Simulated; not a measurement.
# Lattice dynamics of MgCo3C (Pm-3m), part 2 of 3

Task: relax MgCo3C (Pm-3m), then find its harmonic phonons.

DFT PBEsol, scalar-relativistic, plane waves, PAW; PAW set soft_1.

So far. Step 6 (The orders compared): The start carried on is the ferromagnetic one.

**7. Relaxation**

The cell and atoms are relaxed, since residual forces and stress would shift the frequencies.

System of this step: MgCo3C (Pm-3m). Symmetry: Pm-3m, No. 221, cubic system. Conventional cell: a = 3.762 Å, b = 3.762 Å, c = 3.762 Å, α = 90.00°, β = 90.00°, γ = 90.00°. Mg has 12 Co at 2.66 Å nearest. Nearest to Co lie 2 C at 1.88 Å and 4 Mg at 2.66 Å and 8 Co at 2.66 Å. C has 6 Co at 1.88 Å nearest. Farther neighbours are not listed.

input.yaml reads:

```yaml
crystal:
  lattice:
    - [3.76239029, 0.0, 0.0]
    - [0.0, 3.76239029, 0.0]
    - [0.0, 0.0, 3.76239029]
  atoms:
    - { symbol: Mg, position: [0.0, 0.0, 0.0] }
    - { symbol: Co, position: [0.0, 0.5, 0.5], spin: 0.4 }
    - { symbol: Co, position: [0.5, 0.0, 0.5], spin: 0.4 }
    - { symbol: Co, position: [0.5, 0.5, 0.0], spin: 0.4 }
    - { symbol: C, position: [0.5, 0.5, 0.5] }
kpoints:
  mp_grid: { grid: [10, 10, 10] }
hamiltonian:
  xc: pbesol
  pseudopotentials: { kind: paw, paw: { folder: soft_1 }, xc_functional: pbe }
scf:
  occupations: { method: gaussian, width: 0.1 }
output:
  forces: true
  stress: true
  eigenvalues: true
  populations: true
  write_density: true
  write_potential: true
  elf: true
  volumetric_format: npy
magnetization:
  spin_polarized: true
relax:
  adjacent_minimum: "off"
  f_tol: 0.005
  max_steps: 80
  cell: { stress_tol: 0.05 }
```

Started as:

```console
$ dft run input.yaml --threads 4 --pin off --max-ram 10240MiB --backend cpu --events-out ev --progress --plain --runs-dir out
```

Numbers of over 12 decimals in the logs are rounded to 6 here.

What it wrote:

```text
[...]
Crystal: 5 atoms, lattice volume = 53.259 Å³
Basis set: ecut = 420 eV, 1021 PW (Γ), exchange–correlation on 54×54×54 points (8 copies of the dense FFT grid, shifted against one another)
Bands: 40, of which v1, the nominal top of the filled ones, is band 33 counted from 1 (32 counted from 0)
Symmetry: 48 space group operations
[...]
k-points: 56 of 1000
[...]
Starting moments: Σ|m| = 1.2 μB on 3 of 5 sites
[...]
SCF iter   1: F=—  HF=-17436.463465 eV  |F-HF|=—  |Δ(HF+E_count)|=         —  Δρ=6.20e-2 (↑5.75e-2 ↓6.20e-2)  dr2=5.68e0  dr2_m=1.45e-2  M=1.040 μB ∫|m|=1.198 μB  β_m=0.30  ethr=3.10e-3  ⟨swp⟩=5.6  Hψ=14368  notcnv=0  defer=36
[...]
SCF iter  14: F=-17438.237187 eV  HF=-17438.237187 eV  |F-HF|=1.82e-9  |Δ(HF+E_count)|=   4.14e-9  Δρ=1.38e-6 (↑9.99e-7 ↓1.38e-6)  dr2=2.07e-9  dr2_m=2.47e-11  M=1.030 μB ∫|m|=1.326 μB  ethr=2.08e-11  ⟨swp⟩=10.8  Hψ=28612  notcnv=0
SCF 1 converged in 14 iterations: F = -17438.237187 eV  dr2 = 2.07e-9
[...]
relax step   1: F+E_penalty+E_count = -17438.23718697 eV  Δ(F+E_penalty+E_count) = +0.000e0 eV  max|allowed force component| = 5.101e-29 eV/Å  Δτ_max = 0.0000 Å  P = -5.690 GPa  Ω = 53.259 Å³  (14 SCF iters, dr2 threshold 1.00e-7 eV, accepted)
Crystal: 5 atoms, lattice volume = 52.499 Å³
[...]
SCF iter   8: F=-17438.258125 eV  HF=-17438.258125 eV  |F-HF|=2.92e-9  |Δ(HF+E_count)|=   2.69e-6  Δρ=5.03e-6 (↑1.55e-6 ↓5.03e-6)  dr2=5.98e-9  dr2_m=2.87e-9  M=1.019 μB ∫|m|=1.307 μB  ethr=2.73e-10  ⟨swp⟩=8.7  Hψ=33321  notcnv=0
SCF 2 converged in 8 iterations: F = -17438.258125 eV  dr2 = 5.98e-9
[...]
relax step   2: F+E_penalty+E_count = -17438.25812491 eV  Δ(F+E_penalty+E_count) = -2.094e-2 eV  max|allowed force component| = 2.729e-29 eV/Å  Δτ_max = 0.0000 Å  P = -2.831 GPa  Ω = 52.499 Å³  energy of the carried Pulay correction = +6.549e-4 eV  (8 SCF iters, dr2 threshold 5.00e-7 eV, accepted)
Crystal: 5 atoms, lattice volume = 51.768 Å³
[...]
SCF iter   8: F=-17438.264993 eV  HF=-17438.264993 eV  |F-HF|=1.91e-7  |Δ(HF+E_count)|=   3.25e-6  Δρ=1.35e-5 (↑1.05e-5 ↓1.35e-5)  dr2=2.25e-7  dr2_m=2.03e-9  M=1.007 μB ∫|m|=1.287 μB  ethr=4.04e-10  ⟨swp⟩=8.9  Hψ=34302  notcnv=0
SCF 3 converged in 8 iterations: F = -17438.264993 eV  dr2 = 2.25e-7
relax step   3: F+E_penalty+E_count = -17438.26499301 eV  Δ(F+E_penalty+E_count) = -6.868e-3 eV  max|allowed force component| = 4.604e-29 eV/Å  Δτ_max = 0.0000 Å  P = +0.141 GPa  Ω = 51.768 Å³  energy of the carried Pulay correction = +1.294e-3 eV  (8 SCF iters, dr2 threshold 5.00e-7 eV, accepted)
[...]
relax step   4: F+E_penalty+E_count = -17438.26497728 eV  Δ(F+E_penalty+E_count) = +1.573e-5 eV  max|allowed force component| = 2.406e-29 eV/Å  Δτ_max = 0.0000 Å  P = -0.006 GPa  Ω = 51.802 Å³  energy of the carried Pulay correction = +1.264e-3 eV  (8 SCF iters, dr2 threshold 4.98e-8 eV, accepted)
Basis set: ecut = 420 eV, 1021 PW (Γ), exchange–correlation on 50×50×50 points (8 copies of the dense FFT grid, shifted against one another)
[...]
SCF iter  10: F=-17438.263816 eV  HF=-17438.263816 eV  |F-HF|=1.09e-11  |Δ(HF+E_count)|=  1.09e-11  Δρ=1.24e-7 (↑1.24e-7 ↓1.23e-7)  dr2=2.33e-11  dr2_m=7.24e-15  M=1.008 μB ∫|m|=1.288 μB  ethr=1.00e-12  ⟨swp⟩=4.0  Hψ=17865  notcnv=0
SCF 5 converged in 10 iterations: F = -17438.263816 eV  dr2 = 2.33e-11
[...]
relax step   5: F+E_penalty+E_count = -17438.26381635 eV  Δ(F+E_penalty+E_count) = +1.161e-3 eV  max|allowed force component| = 2.658e-29 eV/Å  Δτ_max = 0.0000 Å  P = -0.023 GPa  Ω = 51.802 Å³  stress off target by 2.28e-2 GPa  SCF on the basis re-selected at this cell (its energy is not comparable with the rows above)  (10 SCF iters)
basis re-selected at this cell: Δ(F+E_penalty+E_count) = +1.161e-3 eV, ΔP = -0.017 GPa vs the last step (what re-selecting the basis moved, of the pressure what is left beyond the Pulay correction that the steps carried, after the strain that the cell walked since its last selection, with what the two solves' SCF thresholds leave and, on support functions, any second-order correction that the steps lacked; it is no measure of the basis error at this ecutwfc). The dense FFT grid was sized anew with the basis: this SCF ran on 25×25×25 points, the steps before it on 27×27×27, so part of this shift can come from that change (see relax.cell in the input reference). [rest of the remark cut]
SCF converged after 10 iterations
Magnetization: 1.0078 μB (33.0039 up, 31.9961 down)
Absolute magnetization: 1.2876 μB (∫|ρ↑−ρ↓|, with the PAW one-centre terms)
[...]
Per-site moments (μB) at R_I (Å): [(-0.020854, 1.087324), (0.359210, 0.768854), (0.359210, 0.768854), (0.359210, 0.768854), (-0.032848, 0.768854)]
Free energy (F): -17438.263816 eV
[...]
Internal energy: -17438.250069 eV  (E = F + TS)
E sigma→0 (E₀):  -17438.256943 eV
Entropy (-TS):   -0.013747 eV (-2.749 meV/atom)
Fermi energy:    15.520142 eV
[...]
--- Stress (GPa, compression-positive) ---
       -0.022751      -0.000000       0.000000
       -0.000000      -0.022751      -0.000000
        0.000000      -0.000000      -0.022751
  P = ⅓ Tr σ = -0.0228 GPa (-0.228 kbar)
--- Band table (eV; the first three rows and the last of 112) ---
  k-point 0 ↑: bands = [... 29 lower, 14.6227, 14.6227, 15.3522, 15.3522, 15.3522, 15.5293, 20.0777, 21.2862, ... 3 higher]
  k-point 1 ↑: bands = [... 29 lower, 14.6269, 14.6269, 15.3523, 15.4213, 15.4213, 15.4862, 20.1172, 20.7064, ... 3 higher]
  k-point 2 ↑: bands = [... 29 lower, 14.6282, 14.6282, 15.3526, 15.3598, 15.6225, 15.6225, 20.2332, 20.2977, ... 3 higher]
  k-point 55 ↓: bands = [... 29 lower, 14.6949, 15.2624, 15.2624, 15.8829, 15.8829, 15.8829, 17.9460, 17.9460, ... 3 higher]
--- Relaxed structure (4 steps of the walk, 4 accepted, 1 SCFs on fresh bases) ---
  F+E_penalty+E_count = -17438.26381635 eV   max|allowed force component| = 2.658e-29 eV/Å   (the final SCF, on the basis selected at the relaxed cell)
  cell:  # Å, volume = 51.8025 Å³
    - [3.727779, 0, 0]
    - [0, 3.727779, 0]
    - [0, 0, 3.727779]
  atoms:
    - { symbol: Mg, position: [0, 0, 0] }
    - { symbol: Co, position: [0, 0.5, 0.5] }
    - { symbol: Co, position: [0.5, 0, 0.5] }
    - { symbol: Co, position: [0.5, 0.5, 0] }
    - { symbol: C, position: [0.5, 0.5, 0.5] }
--- Löwdin populations: 5 sites ---
  site symbol       q [e]    m [muB]
     0     Mg      8.9383    -0.0120
     1     Co     16.7181     0.3793
     2     Co     16.7181     0.3793
     3     Co     16.7181     0.3793
     4      C      5.0051    -0.0548
  spilling = 0.013883 (of n_electrons = 65.000000)
```

Run time: 22 s. Hardware: 4 threads of Arm Neoverse V2, shared host; peak memory 0.5 GiB; 82 s of CPU time.

Step by step:

| step | energy less that of the first step (eV) | largest force component (eV/Å) | pressure (GPa) | volume (Å³) |
| --- | --- | --- | --- | --- |
| 1 | 0.0000 | 0.0000 | -5.69 | 53.26 |
| 2 | -0.0209 | 0.0000 | -2.83 | 52.50 |
| 3 | -0.0278 | 0.0000 | 0.14 | 51.77 |
| 4 | -0.0278 | 0.0000 | -0.01 | 51.80 |
| 5* | -0.0266 | 0.0000 | -0.02 | 51.80 |

Relaxation steps marked * repeat the geometry before them on a plane-wave basis chosen anew for their cell, so energy and pressure can jump there.

Forces are held to the 48 operations that the run works with; a distortion that breaks them can't arise in this run.

| conventional cell, symmetrised | before | after | change |
| --- | --- | --- | --- |
| a (Å) | 3.762 | 3.728 | -0.9 % |
| b (Å) | 3.762 | 3.728 | -0.9 % |
| c (Å) | 3.762 | 3.728 | -0.9 % |
| volume (Å³/atom) | 10.65 | 10.36 | -2.7 % |

Final coordinates:

```xyz
5
Lattice="3.7278 0.0000 0.0000 0.0000 3.7278 0.0000 0.0000 0.0000 3.7278" Properties=species:S:1:pos:R:3 pbc="T T T"
Mg    0.0000    0.0000    0.0000
Co    0.0000    1.8639    1.8639
Co    1.8639    0.0000    1.8639
Co    1.8639    1.8639    0.0000
C     1.8639    1.8639    1.8639
```

This step gave:

```yaml
magnetization: 1.008 μB
absolute_magnetization: 1.288 μB
site_moments: -0.02085, 0.3592, 0.3592, 0.3592, -0.03285 μB
pressure: -0.02275 GPa
volume_per_atom: 10.36 Å³
```

Spin density in the ac plane at fractional y = 0.500, with atoms of Co and C within 0.2 Å of it.

Values in e/Å³, 14 rows by 14 columns, each cell a mean:
```
0.0 0.0 0.0 0.0 0.1 0.2 0.5 0.7 0.4 0.1 0.0 0.0 0.0 0.0
0.0 0.0 0.0 0.0 0.0 0.1 0.1 0.1 0.1 0.1 0.0 0.0 0.0 0.0
0.0 0.0 0.0 0.0 0.0 0.0 0.0 0.0 0.0 0.0 0.0 0.0 0.0 0.0
0.0 0.0 0.0 0.0 0.0 0.0 0.0 0.0 0.0 0.0 0.0 0.0 0.0 0.0
0.2 0.1 0.0 0.0 0.0 0.0 0.0 0.0 0.0 0.0 0.0 0.0 0.1 0.1
0.6 0.3 0.1 0.0 0.0 0.0 0.0 0.0 0.0 0.0 0.0 0.0 0.1 0.4
1.1 0.5 0.1 0.0 0.0 0.0 0.0 0.0 0.0 0.0 0.0 0.0 0.1 0.7
0.8 0.4 0.1 0.0 0.0 0.0 0.0 0.0 0.0 0.0 0.0 0.0 0.1 0.5
0.3 0.2 0.0 0.0 0.0 0.0 0.0 0.0 0.0 0.0 0.0 0.0 0.1 0.2
0.1 0.0 0.0 0.0 0.0 0.0 0.0 0.0 0.0 0.0 0.0 0.0 0.0 0.1
0.0 0.0 0.0 0.0 0.0 0.0 0.0 0.0 0.0 0.0 0.0 0.0 0.0 0.0
0.0 0.0 0.0 0.0 0.0 0.0 0.1 0.1 0.1 0.0 0.0 0.0 0.0 0.0
0.0 0.0 0.0 0.0 0.0 0.2 0.4 0.5 0.3 0.1 0.0 0.0 0.0 0.0
0.0 0.0 0.0 0.0 0.1 0.3 0.8 1.1 0.6 0.2 0.0 0.0 0.0 0.0
```
Columns run along a (3.7 Å), rows up along c (3.7 Å). Atoms in or near the plane, at fractional coordinates: Co at (0.00, 0.50), Co at (0.50, 0.00), C at (0.50, 0.50).

ELF in the ac plane at fractional y = 0.500, with atoms of Co and C within 0.2 Å of it. It is the smooth field of the valence electrons, not physical close to the nuclei.

Values, 14 rows by 14 columns, each cell a mean:
```
0.34 0.33 0.28 0.19 0.21 0.34 0.56 0.64 0.49 0.30 0.20 0.21 0.30 0.33
0.29 0.31 0.31 0.22 0.18 0.24 0.35 0.40 0.32 0.21 0.18 0.26 0.32 0.30
0.20 0.22 0.27 0.28 0.22 0.20 0.24 0.26 0.22 0.19 0.23 0.29 0.26 0.21
0.21 0.19 0.18 0.27 0.38 0.44 0.47 0.49 0.46 0.43 0.36 0.23 0.18 0.20
0.34 0.28 0.20 0.24 0.49 0.67 0.69 0.68 0.69 0.65 0.43 0.19 0.21 0.30
0.57 0.46 0.28 0.26 0.54 0.69 0.46 0.34 0.54 0.69 0.46 0.22 0.32 0.49
0.74 0.59 0.35 0.28 0.56 0.64 0.21 0.05 0.34 0.68 0.49 0.26 0.40 0.64
0.65 0.51 0.31 0.26 0.55 0.67 0.36 0.21 0.46 0.69 0.47 0.24 0.35 0.56
0.40 0.32 0.21 0.24 0.51 0.70 0.67 0.64 0.69 0.67 0.44 0.20 0.24 0.34
0.23 0.20 0.18 0.26 0.41 0.51 0.55 0.56 0.54 0.49 0.38 0.22 0.18 0.21
0.18 0.19 0.24 0.29 0.26 0.24 0.26 0.28 0.26 0.24 0.27 0.28 0.22 0.19
0.27 0.29 0.31 0.24 0.18 0.21 0.31 0.35 0.28 0.20 0.18 0.27 0.31 0.28
0.33 0.33 0.29 0.19 0.20 0.32 0.51 0.59 0.46 0.28 0.19 0.22 0.31 0.33
0.35 0.33 0.27 0.18 0.23 0.40 0.65 0.74 0.57 0.34 0.21 0.20 0.29 0.34
```
Columns run along a (3.7 Å), rows up along c (3.7 Å). Atoms in or near the plane, at fractional coordinates: Co at (0.00, 0.50), Co at (0.50, 0.00), C at (0.50, 0.50).

ELF of down spins in the ac plane at fractional y = 0.500, with atoms of Co and C within 0.2 Å of it. It is the smooth field of the valence electrons, not physical close to the nuclei.

Ten even steps from '_' (0.05) to '@' (0.75), each cell a mean:
```
====--..::==##%%**--..::--==
----==::..::==++--::..--==--
::::----::::::--::::::----::
::....--==++******++==::....
==--..::**@@@@@@@@%%++::::--
##++--::##@@++==##@@**::--**
@@##==--##%%::__==@@**--++%%
%%**----##%%==::++@@**::==##
==--::::**@@%%%%@@@@++::::==
::....--++**######**==::..::
..::::----::----::::----::..
----==::..::--==--....--==--
====--::..--**##++--..::--==
====--..::==%%@@##==::::--==
```
Columns run along a (3.7 Å), rows up along c (3.7 Å). Atoms in or near the plane, at fractional coordinates: Co at (0.00, 0.50), Co at (0.50, 0.00), C at (0.50, 0.50).

In this step the volume went from 10.65 to 10.36 Å³/atom.

**8. Tight relaxation**

Phonons need a cell at rest on their own settings, so the relaxation is repeated with tight tolerances on forces and stress, using the mesh and the filling of the phonon run that follows.

input.yaml reads:

```yaml
crystal:
  lattice:
    - [3.7277790564, 0.0, 0.0]
    - [0.0, 3.7277790564, 0.0]
    - [0.0, 0.0, 3.7277790564]
  atoms:
    - { symbol: Mg, position: [0.0, 0.0, 0.0] }
    - { symbol: Co, position: [0.0, 0.5, 0.5], spin: 0.4 }
    - { symbol: Co, position: [0.5, 0.0, 0.5], spin: 0.4 }
    - { symbol: Co, position: [0.5, 0.5, 0.0], spin: 0.4 }
    - { symbol: C, position: [0.5, 0.5, 0.5] }
kpoints:
  mp_grid: { grid: [12, 12, 12] }
hamiltonian:
  xc: pbesol
  pseudopotentials: { kind: paw, paw: { folder: soft_1 }, xc_functional: pbe }
scf:
  occupations: { method: gaussian, width: 0.15 }
output:
  forces: true
  stress: true
  eigenvalues: true
  populations: true
magnetization:
  spin_polarized: true
relax:
  adjacent_minimum: "off"
  f_tol: 0.001
  max_steps: 60
  cell: { stress_tol: 0.01 }
```

What it wrote:

```text
[...]
Crystal: 5 atoms, lattice volume = 51.802 Å³
Basis set: ecut = 420 eV, 1021 PW (Γ), exchange–correlation on 50×50×50 points (8 copies of the dense FFT grid, shifted against one another)
Bands: 40, of which v1, the nominal top of the filled ones, is band 33 counted from 1 (32 counted from 0)
Symmetry: 48 space group operations
[...]
- { symbol: Co, position: [0.500000, 0.500000, 0.0] }
    - { symbol: C, position: [0.500000, 0.500000, 0.500000] }
--- Löwdin populations: 5 sites ---
  site symbol       q [e]    m [muB]
     0     Mg      8.9388    -0.0108
     1     Co     16.7179     0.3695
     2     Co     16.7179     0.3695
     3     Co     16.7179     0.3695
     4      C      5.0052    -0.0527
  spilling = 0.013882 (of n_electrons = 65.000000)
[key lines of the parts left out:]
SCF converged after 8 iterations
Magnetization: 0.9844 μB (32.9922 up, 32.0078 down)
Free energy (F): -17438.273050 eV
Fermi energy:    15.520248 eV
P = ⅓ Tr σ = -0.0025 GPa (-0.025 kbar)
```

It took 13 s on 4 threads; peak memory 0.55 GiB.

Little changed from the start: no atom moved by 0.005 Å and no cell edge by 0.1 %.

This step gave:

```
magnetization          : 0.9844 μB
absolute magnetization : 1.251 μB
site moments           : -0.01996, 0.3497, 0.3497, 0.3497, -0.03170 μB
pressure               : -0.002543 GPa
```

The forces vanish by symmetry and the pressure is -0.003 GPa, within the tolerances set. The cell now holds 10.36 Å³/atom.

**9. Modes at Γ**

The zone centre comes first: it holds the modes that light can see, as far as symmetry allows. No field response is asked, since the mesh shows no gap.

input.yaml, the sections that differ from step 8:

```yaml
crystal:
  lattice:
    - [3.7277790564, 0.0, 0.0]
    - [0.0, 3.7277790564, 0.0]
    - [0.0, 0.0, 3.7277790564]
  atoms:
    - { symbol: Mg, position: [0.0, 0.0, 0.0] }
    - { symbol: Co, position: [0.0, 0.5, 0.5], spin: 0.38 }
    - { symbol: Co, position: [0.5, 0.0, 0.5], spin: 0.38 }
    - { symbol: Co, position: [0.5, 0.5, 0.0], spin: 0.38 }
    - { symbol: C, position: [0.5, 0.5, 0.5] }
output:
  eigenvalues: true
  populations: true
phonons:
  method: dfpt
# kpoints, hamiltonian, scf, magnetization: as in step 8
# relax: removed
```

What it wrote:

```text
zone centre: on kpoints.mp_grid the ground state, and the responses unless they are solved on pairs of k-points, stand on 343 of the mesh's 1728 k-points, reduced under 8 symmetry operations, with k and −k counted as one. Each operation leaves every solved displacement unchanged or reverses it
[...]
Crystal: 5 atoms, lattice volume = 51.802 Å³
Basis set: ecut = 420 eV, 1021 PW (Γ), exchange–correlation on 50×50×50 points (8 copies of the dense FFT grid, shifted against one another)
Bands: 40, of which v1, the nominal top of the filled ones, is band 33 counted from 1 (32 counted from 0)
Symmetry: 48 space group operations
[...]
k-points: 84 of 1728
[...]
Starting moments: Σ|m| = 1.14 μB on 3 of 5 sites
[...]
SCF 1 converged in 13 iterations: F = -17438.273050 eV  dr2 = 4.97e-9
[...]
a single point of the input's cell can leave the moments in the input for a lower state (scf.lower_state_search): this run first made a single point of its cell. This run's own SCFs start from the density of the state that the single point found, with the moments in the input. The single point stayed on the moments in the input.
k-points: 343 of 1728 (irreducible under 8 space group operations)
[...]
Stability of the state it starts from, as read at its close in the collinear treatment: not read negative (Ritz values of 1 − χ₀K, real part plus size of imaginary part, from 0.78 to 0.88, by its mixing steps under the symmetry group of the SCF that read it); its run was given moments
[...]
SCF iter   8: F=-17438.273050 eV  HF=-17438.273050 eV  |F-HF|=3.64e-12  |Δ(HF+E_count)|=  3.64e-12  Δρ=3.42e-9 (↑3.42e-9 ↓3.21e-9)  dr2=1.68e-14  dr2_m=1.61e-16  M=0.984 μB ∫|m|=1.251 μB  ethr=1.00e-12  ⟨swp⟩=4.0  Hψ=114489  notcnv=0
SCF 2 converged in 8 iterations: F = -17438.273050 eV  dr2 = 1.68e-14
[...]
DFPT response loops at Γ: preconditioner auto → Kerker (q_TF=auto, 2.833 Å⁻¹) (partly filled bands, converged f_vac=0.000); β = 1.00, the filter's whole step (`scf.mixing.beta` (0.30) is not read by the response loops under this deck's `scf.mixing.preconditioner`; to damp them name `kerker` or `kerker_dos`, under which they read `scf.mixing.beta`, and type it under 1.00, their step now; both keys bind the ground state too); Broyden in place of MSR1
SCF converged after 8 iterations
Magnetization: 0.9844 μB (32.9922 up, 32.0078 down)
Absolute magnetization: 1.2508 μB (∫|ρ↑−ρ↓|, with the PAW one-centre terms)
[...]
Per-site moments (μB) at R_I (Å): [(-0.019963, 1.087324), (0.349681, 0.768854), (0.349681, 0.768854), (0.349681, 0.768854), (-0.031703, 0.768854)]
Free energy (F): -17438.273050 eV
[...]
Internal energy: -17438.237626 eV  (E = F + TS)
E sigma→0 (E₀):  -17438.255338 eV
Entropy (-TS):   -0.035423 eV (-7.085 meV/atom)
Fermi energy:    15.520248 eV
[...]
--- Band table (eV; the first three rows and the last of 686) ---
  k-point 0 ↑: bands = [... 29 lower, 14.6215, 14.6215, 15.3587, 15.3587, 15.3587, 15.5399, 20.0802, 21.2846, ... 3 higher]
  k-point 1 ↑: bands = [... 29 lower, 14.6248, 14.6248, 15.3588, 15.4065, 15.4065, 15.5099, 20.1074, 20.8037, ... 3 higher]
  k-point 2 ↑: bands = [... 29 lower, 14.6283, 14.6283, 15.3589, 15.4211, 15.5484, 15.5484, 20.1892, 20.4033, ... 3 higher]
  k-point 342 ↓: bands = [... 29 lower, 14.6961, 15.2608, 15.2608, 15.8731, 15.8731, 15.8731, 17.9421, 17.9421, ... 3 higher]
--- Phonons (Γ-DFPT): 4 representative perturbations + reference, on 343 of 1728 k-points (Σ response iterations 12) ---
  k mesh reduced under 8 symmetry operations, with k and −k counted as one. Each operation leaves every solved displacement unchanged or reverses it
  ASR residual: 2.885e-5 → 0.000e0 eV/Å²; symmetrization residual: 1.661e-6 eV/Å²
  ASR residual per site (eV/Å²): 2.88e-5 4.71e-6 4.71e-6 4.71e-6 8.86e-6
  Γ frequencies (cm⁻¹): 0.00 0.00 0.00 166.34 166.34 166.34 209.55 209.55 209.55 319.55 319.55 319.55 617.68 617.68 617.68
  non-analytic LO–TO correction: not included (Born effective charges unavailable; polar crystals: no LO–TO splitting at Γ)
--- Löwdin populations: 5 sites ---
  site symbol       q [e]    m [muB]
     0     Mg      8.9388    -0.0108
     1     Co     16.7179     0.3695
     2     Co     16.7179     0.3695
     3     Co     16.7179     0.3695
     4      C      5.0052    -0.0527
  spilling = 0.013882 (of n_electrons = 65.000000)
```

The job ended after 2.9 min (4 threads; peak memory 3.6 GiB; 11 min of CPU time).

This step gave:

```yaml
sum_rule_residual_before_enforcement: 2.88e-5 eV/Å²
point_group: m-3m
highest_optical_mode_at_the_zone_centre_no_lo_to_term: 617.7 cm⁻¹
lowest_optical_zone_centre_mode: 166.3 cm⁻¹
```

Patterns of degenerate modes are one choice out of their space. Modes at Γ, with each element's share of the kinetic energy:

| mode | frequency (cm⁻¹) | symmetry | Mg % | Co % | C % |
| --- | --- | --- | --- | --- | --- |
| 1 | 0.0 | acoustic | 11 | 83 | 6 |
| 2 | 0.0 | acoustic | 11 | 83 | 6 |
| 3 | 0.0 | acoustic | 11 | 83 | 6 |
| 4 | 166.3 | T1u | 8 | 76 | 15 |
| 5 | 166.3 | T1u | 8 | 76 | 15 |
| 6 | 166.3 | T1u | 8 | 76 | 15 |
| 7 | 209.6 | T2u | 0 | 100 | 0 |
| 8 | 209.6 | T2u | 0 | 100 | 0 |
| 9 | 209.6 | T2u | 0 | 100 | 0 |
| 10 | 319.6 | T1u | 80 | 19 | 0 |
| 11 | 319.6 | T1u | 80 | 19 | 0 |
| 12 | 319.6 | T1u | 80 | 19 | 0 |
| 13 | 617.7 | T1u | 0 | 21 | 79 |
| 14 | 617.7 | T1u | 0 | 21 | 79 |
| 15 | 617.7 | T1u | 0 | 21 | 79 |

Displacements in mode 4 (166.3 cm⁻¹), the largest set to 1:
```
Mg1 -0.01  0.07 -0.51
Co2  0.01  0.06 -0.41
Co3 -0.01 -0.12 -0.41
Co4 -0.01  0.06  0.82
C5   0.02 -0.14  1.00
```

Displacements in mode 13 (617.7 cm⁻¹), the largest set to 1:
```
Mg1  0.00  0.00 -0.01
Co2  0.00  0.00  0.02
Co3  0.00  0.01  0.02
Co4  0.00  0.00 -0.23
C5   0.00 -0.05  1.00
```

Before it was imposed, the acoustic sum rule was missed by 2.9e-5 eV/Å². Small misses are needed for a sound result but don't prove that mesh and cutoff are converged. The lowest optical mode is real, 166 cm⁻¹.

[end of part 2 of 3]

[Logs are printed without paths, hosts, clocks, repeated set-up lines and the standing remarks that a program may print on its own settings, such as how far it seeks lower states.]

[Hosts, paths, dates, database ids (printed as entryN), source tags and the programs' standing remarks are cut or masked in the printed files.]
